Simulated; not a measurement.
# Mg_i (void) in SnO2 (P4_2/mnm), charge +2, part 2 of 2

Wanted: the geometry of Mg_i (void) at charge +2 in SnO2 (P4_2/mnm), and the states that it brings. We take a cell of 72 host atoms with 1 Mg put in.

Plane-wave PAW DFT, r2SCAN; relaxation and single points of a defect supercell at fixed charge in a uniform background.

So far: The structure; Geometry, r2SCAN.

## (3) Single point

Level of this step: plane-wave PAW DFT, r2SCAN; single point of a charged defect supercell on the structure relaxed with r2SCAN; PAW set soft_1.

The relaxed structure is kept and the sampling changed to a 2×2×2 shifted mesh. This run also reports how far each state near the gap is spread.

The sampling is now a 2×2×2 shifted mesh.

File qp2.point/input.yaml:

```yaml
crystal:
  checkpoint: "../qp2.relax.run"
  host: checkpoint
total_charge: 2
basis:
  ecutwfc: 500
  xc_grid: 2
hamiltonian:
  xc: r2scan
  pseudopotentials: { kind: paw, paw: { folder: soft_1 } }
kpoints:
  mp_grid: { grid: [2, 2, 2], shift: [0.5, 0.5, 0.5] }
scf:
  occupations: { method: fermi_dirac, width: 0.01 }
  max_iter: 60
output:
  forces: true
  eigenvalues: true
  charged_corrections:
    epsilon: [4.6, 4.6, 4.91]
    static_epsilon: [13.48, 13.48, 10.42]
    defect_position: [0.0, 0.25, 0.75]
  eigenstates: { localisation: true }
  populations: true
  band_densities: [{ bands: [v1, v1] }, { bands: [c1, c1] }]
  write_density: true
  write_potential: true
  volumetric_format: npy
  elf: true
checkpoint:
  read: "../qp2.relax.run"
  write: "../qp2.point.run"
  compress: false
  write_wavefunctions: false
  write_every: 100000
```

Run with:

```console
dft run input.yaml --threads 4 --pin off --max-ram 15073MiB --backend cpu --events-out ev --progress --plain --runs-dir out
```

Numbers of over 12 decimals in the logs are rounded to 6 here.

Output:

```text
[...]
crystal.checkpoint: the structure is that of <dir>, a `relax` run, at its step 8: its result, under r2scan at a charge of 2 e; 73 atoms read, 0 with a starting moment; crystal.structure_sha256 for this input is
[...]
Crystal: 73 atoms, lattice volume = 869.415 Å³
Basis set: ecut = 500 eV, 22119 PW (Γ), exchange–correlation on 144×144×144 points (8 copies of the dense FFT grid, shifted against one another)
Bands: 389, of which v1, the nominal top of the filled ones, is band 316 counted from 1 (315 counted from 0)
Symmetry: 1 space group operations
[...]
k-points: 4 of 8 (time reversal used)
[...]
Stability of the state it starts from, as read at its close in the unpolarized treatment: not read negative (Ritz values of 1 − χ₀K, real part plus size of imaginary part, from 1.1 to 1.6, by its mixing steps under no symmetry)
[...]
SCF iter   4: F=-174181.040088 eV  HF=-174181.040088 eV  |F-HF|=2.57e-8  |Δ(HF+E_count)|=   2.57e-6  Δρ=4.12e-6  dr2=8.58e-8  dr2_τ=9.59e-9  ethr=1.58e-11  ⟨swp⟩=12.5  Hψ=13243  notcnv=0
SCF 1 converged in 4 iterations: F = -174181.040088 eV  dr2 = 8.58e-8
[...]
SCF converged after 4 iterations
Free energy (F): -174181.040088 eV
[...]
Internal energy: -174181.040088 eV  (E = F + TS)
E sigma→0 (E₀):  -174181.040088 eV
Fermi energy:    10.436919 eV
[...]
--- Forces (eV/Å), atoms counted from 1 ---
  atom   1  Sn    -0.00063939     0.00096875     0.00103312
  atom   2  Sn    -0.00031457    -0.00232800     0.00074117
  [... 2 atoms left out ...]
  atom   5  O      0.00072756     0.00237076    -0.00273146
  [... 8 atoms left out ...]
  atom  14  Sn     0.00023399     0.00085583     0.00122049
  atom  15  O      0.00396293    -0.00068251     0.00023288
  [... 1 atom left out ...]
  atom  17  O      0.00504396     0.00314031    -0.00332609
  [... 14 atoms left out ...]
  atom  32  Sn     0.00033387     0.00058041    -0.00130350
  [... 9 atoms left out ...]
  atom  42  O     -0.00409414    -0.00296200     0.00408953
  [... 6 atoms left out ...]
  atom  49  Sn     0.00086319     0.00156055    -0.00069632
  [... 2 atoms left out ...]
  atom  52  O     -0.00370130     0.00118668     0.00116144
  [... 1 atom left out ...]
  atom  54  O     -0.00166797    -0.00262062     0.00319499
  [... 18 atoms left out ...]
  atom  73  Mg     0.00032401    -0.00014690     0.00097889
  max |Σ_I F_I| component: 7.57e-4 eV/Å
[...]
F Makov-Payne    = n/a  (the rows are of the electrons' constant alone; dft place-levels tells what screens the charge)
[...]
--- Band table (eV) ---
[...]
[... further k-points left out ...]
--- Löwdin populations: 73 sites ---
  site symbol       q [e]
     0     Sn     12.1298
     1     Sn     12.1594
  [... 2 atoms left out ...]
     4      O      6.9141
  [... 8 atoms left out ...]
    13     Sn     12.1593
    14      O      6.9398
  [... 1 atom left out ...]
    16      O      6.9144
  [... 14 atoms left out ...]
    31     Sn     12.1594
  [... 9 atoms left out ...]
    41      O      6.9143
  [... 6 atoms left out ...]
    48     Sn     12.1858
  [... 2 atoms left out ...]
    51      O      6.9398
  [... 1 atom left out ...]
    53      O      6.9143
  [... 18 atoms left out ...]
    72     Mg      8.3390
  spilling = 0.004999 (of n_electrons = 632.000000)
--- Band densities, each state counted as filled ---
  window                                       electrons  max residual (eV)  cut levels
  bands: [v1, v1]                               2.000000             2.0e-9           0
  bands: [c1, c1]                               2.000000             1.9e-4           0
```

Run time: 3.1 min. Hardware: 4 threads of Arm Neoverse V1, shared host; peak memory 7.3 GiB; 12 min of CPU time.

Under r2SCAN at a 2×2×2 shifted mesh the largest force component on this structure is 0.01 eV/Å.

From eigenstates.tsv, first k-point; energies on the run's zero. The participation number counts the atoms that a state is spread over, of 73; bands count from 0.

| spin | band | energy (eV) | occupation | participation | largest share on | share |
| --- | --- | --- | --- | --- | --- | --- |
| both | 310 | 8.508 | 2.00 | 30.3 | O33 | 0.06 |
| both | 311 | 8.544 | 2.00 | 29.5 | O4 | 0.06 |
| both | 312 | 8.615 | 2.00 | 26.0 | O65 | 0.07 |
| both | 313 | 8.627 | 2.00 | 30.6 | O47 | 0.06 |
| both | 314 | 8.679 | 2.00 | 31.7 | O12 | 0.06 |
| both | 315 | 8.952 | 2.00 | 37.2 | O30 | 0.05 |
| both | 316 | 11.921 | 0.00 | 68.6 | Sn13 | 0.02 |
| both | 317 | 13.406 | 0.00 | 63.2 | Sn13 | 0.03 |
| both | 318 | 13.489 | 0.00 | 65.7 | Sn14 | 0.03 |
| both | 319 | 13.656 | 0.00 | 63.3 | Sn7 | 0.04 |
| both | 320 | 14.178 | 0.00 | 62.3 | Sn19 | 0.03 |

Under r2SCAN at the first k-point of a 2×2×2 shifted mesh, the highest filled state is spread over 37 of 73 atoms, and the lowest empty one, 2.97 eV above it, is spread over 69 of 73 atoms.

Löwdin populations of the atoms near the centre, and their excess over far atoms of the same element, which can also hold differences between inequivalent host sites (the log counts sites from 0):

| atom | distance from the centre (Å) | electrons | excess |
| --- | --- | --- | --- |
| Mg73 | 0.80 | 8.339 | - |
| O54 | 1.69 | 6.914 | 0.061 |
| O17 | 1.69 | 6.914 | 0.061 |
| O15 | 2.06 | 6.940 | 0.087 |
| O52 | 2.06 | 6.940 | 0.087 |
| Sn32 | 2.61 | 12.159 | 0.040 |
| Sn14 | 2.62 | 12.159 | 0.040 |
| O42 | 2.73 | 6.914 | 0.061 |

Smooth density of the highest filled band in the ac plane at fractional y = 0.250, through the centre, with atoms of Sn and Mg within 0.45 Å of it.

Values in units of 1e-3 Å⁻³, 13 rows by 16 columns, each cell a mean:
```
0.3 0.9 0.9 0.1 0.0 0.8 1.3 0.4 0.2 0.9 1.2 0.2 0.0 0.5 1.2 0.5
0.1 0.1 0.1 0.1 0.2 0.1 0.1 0.1 0.1 0.1 0.1 0.1 0.1 0.1 0.1 0.1
0.1 0.1 0.1 0.1 0.2 0.1 0.1 0.1 0.1 0.1 0.1 0.1 0.1 0.1 0.1 0.1
0.3 0.9 0.8 0.0 0.0 0.7 1.1 0.3 0.2 0.8 1.1 0.1 0.0 0.4 1.0 0.4
0.2 0.8 1.0 0.1 0.1 1.4 1.9 0.4 0.2 1.3 1.9 0.3 0.0 0.6 1.1 0.3
0.2 0.1 0.1 0.1 0.0 0.2 0.3 0.2 0.2 0.2 0.3 0.1 0.1 0.1 0.1 0.2
0.3 0.3 0.1 0.1 0.1 0.1 0.4 0.4 0.4 0.4 0.2 0.1 0.2 0.1 0.2 0.3
0.2 0.9 1.0 0.1 0.1 1.6 1.7 0.4 0.2 1.2 2.1 0.4 0.0 0.6 1.1 0.3
1.0 3.6 4.0 0.3 0.4 6.6 7.6 1.8 1.2 5.1 8.7 1.5 0.0 2.5 4.7 1.5
0.3 1.0 1.2 0.1 0.2 1.9 2.1 0.5 0.3 1.4 2.5 0.5 0.0 0.8 1.4 0.4
0.3 0.2 0.1 0.1 0.1 0.1 0.3 0.4 0.4 0.4 0.2 0.1 0.2 0.1 0.2 0.3
0.2 0.2 0.1 0.1 0.0 0.2 0.3 0.2 0.2 0.3 0.2 0.1 0.1 0.1 0.1 0.2
0.1 0.7 0.9 0.1 0.1 1.3 1.8 0.4 0.2 1.2 1.8 0.3 0.0 0.5 1.0 0.2
```
Columns run along a (9.5 Å), rows up along c (9.6 Å). Atoms in or near the plane, at fractional coordinates: Sn at (0.25, 0.17), Sn at (0.25, 0.50), Sn at (0.28, 0.83), Sn at (0.75, 0.17), Sn at (0.75, 0.50), Sn at (0.72, 0.83), Mg at (0.00, 0.83).

Smooth density of the lowest empty band in the ac plane at fractional y = 0.250, through the centre, with atoms of Sn and Mg within 0.45 Å of it.

Ten even steps from '0' (-0.38 × 1e-2 Å⁻³) to '9' (1.04 × 1e-2 Å⁻³), each cell a mean:
```
322233443222222222344333222
332335776433333334577643323
233468876654333346667975332
223589400564333356301796432
223479633664333356524896432
233347887643333345689864332
322234564332222223456433223
322333333222222222233333222
222233443222222222334433222
233346775332222223467654332
233477557543222234665676433
233584005643222335730177433
233575226643222335642376432
223356666433222233566664332
222234443322222222344433222
222223333222222222233322222
222223333222222222333332222
222345664332222223456543322
233466556533222334665675332
233574005643222335730177433
233576226643222335742377433
233467776433222234577775333
222334554322222222355543222
322233333222222222233333222
```
Columns run along a (9.5 Å), rows up along c (9.6 Å). Atoms in or near the plane, at fractional coordinates: Sn at (0.25, 0.17), Sn at (0.25, 0.50), Sn at (0.28, 0.83), Sn at (0.75, 0.17), Sn at (0.75, 0.50), Sn at (0.72, 0.83), Mg at (0.00, 0.83).

Valence density in the ac plane at fractional y = 0.250, through the centre, with atoms of Sn and Mg within 0.45 Å of it. It is the smooth field of the valence electrons, not physical close to the nuclei.

Ten steps, logarithmic in the rise over the least value, from '0' (0 e/Å³) to '9' (23 e/Å³), each cell a mean:
```
001222111211000011111122210
111122233210000011232222110
641112566410000012566411125
972013688620000014787521149
961113677520000013677521138
311112354310000012454311112
001222112110000011221122210
001222111211000012211122210
001221111211000011111122110
000112332110000001123321100
000125664100000001356641000
000136886200000001478752000
000136775200000001467751000
000113553110000001245421000
000111111110000011111121100
001221111211000012211122100
001121111211000012211122100
000112332110000001123221100
000125664100000001356631000
000136886200000001478752000
000136775200000001467751000
000113553110000001245421000
000111111110000011111111100
001222111211000012211122210
```
Columns run along a (9.5 Å), rows up along c (9.6 Å). Atoms in or near the plane, at fractional coordinates: Sn at (0.25, 0.17), Sn at (0.25, 0.50), Sn at (0.28, 0.83), Sn at (0.75, 0.17), Sn at (0.75, 0.50), Sn at (0.72, 0.83), Mg at (0.00, 0.83).

From the caveats of place-levels on the r2SCAN run of this state at a 2×2×2 shifted mesh, each cut to its opening words:

- charge +2: it parts from the run at its places by a charge that spreads by about 3.9 Å along one vector (1.7 Å or more is wide), by its potential at epsilon [4.6, 4.6, [...]
- charge +2: its displacements don't fall off away from the defect: farther atoms stand 0.047 Å off the host's places

## (4) What came out

| Item | Value |
| --- | --- |
| charge | +2 |
| total moment | none, the run has no spin polarisation |
| energy gained in the first finished relaxation of this state as set up | 5.37 eV, from the start as set up |
| largest displacement from the places given at the start | 0.79 Å |
| neighbours of Mg73 | O 1.90, O 1.90, O 2.13, O 2.13, O 2.13, O 2.13 Å |
| highest filled state at the first k-point | spread over 37 of 73 atoms |
| lowest empty state at the first k-point | 2.97 eV above it, spread over 69 of 73 atoms |

In words: At charge +2 the cell relaxes by 5.37 eV from its start (a figure that depends in part on that start) in its first finished relaxation; after the last one (r2SCAN) atoms stand up to 0.79 Å from the places given at the start; at the first k-point the highest filled state is spread over 37 of 73 atoms and the lowest empty one lies 2.97 eV above it. place-levels (r2SCAN) holds charge +2 at 0 μB, and puts (+2/+1) at 2.14 eV (with band filling) (no change of the lowest state) above the valence top, with a gap of 1.80 eV. The energy fell by 5.374 eV from the randomly displaced start; against the sites as typed, Mg73 ends farthest off, by 0.79 Å, once the mean shift is taken out. Mg73 ends 0.80 Å from where it was put, so the defect's name tells the start alone. Against a neutral run at the same places, place-levels reads the difference in charge as wide (3.89 Å where it is widest against the cell, wide from 1.66 Å); the carrier so read can be that of either run. What this leaves open: r2SCAN makes the gap too small and tends to spread out bound carriers; spin–orbit coupling, which can matter with heavy atoms, is left out.

[Logs are printed without paths, hosts, clocks, repeated set-up lines and the standing remarks that a program may print on its own settings, such as how far it seeks lower states.]

[Hosts, paths, dates, database ids (printed as entryN), source tags and the programs' standing remarks are cut or masked in the printed files.]

[A defect's name tells the site on which it was built; relaxed atoms can leave that site.]

[For some hosts the program warned that the k-mesh of the response run may be too coarse for force constants and the static dielectric constant; such warnings are not shown here.]
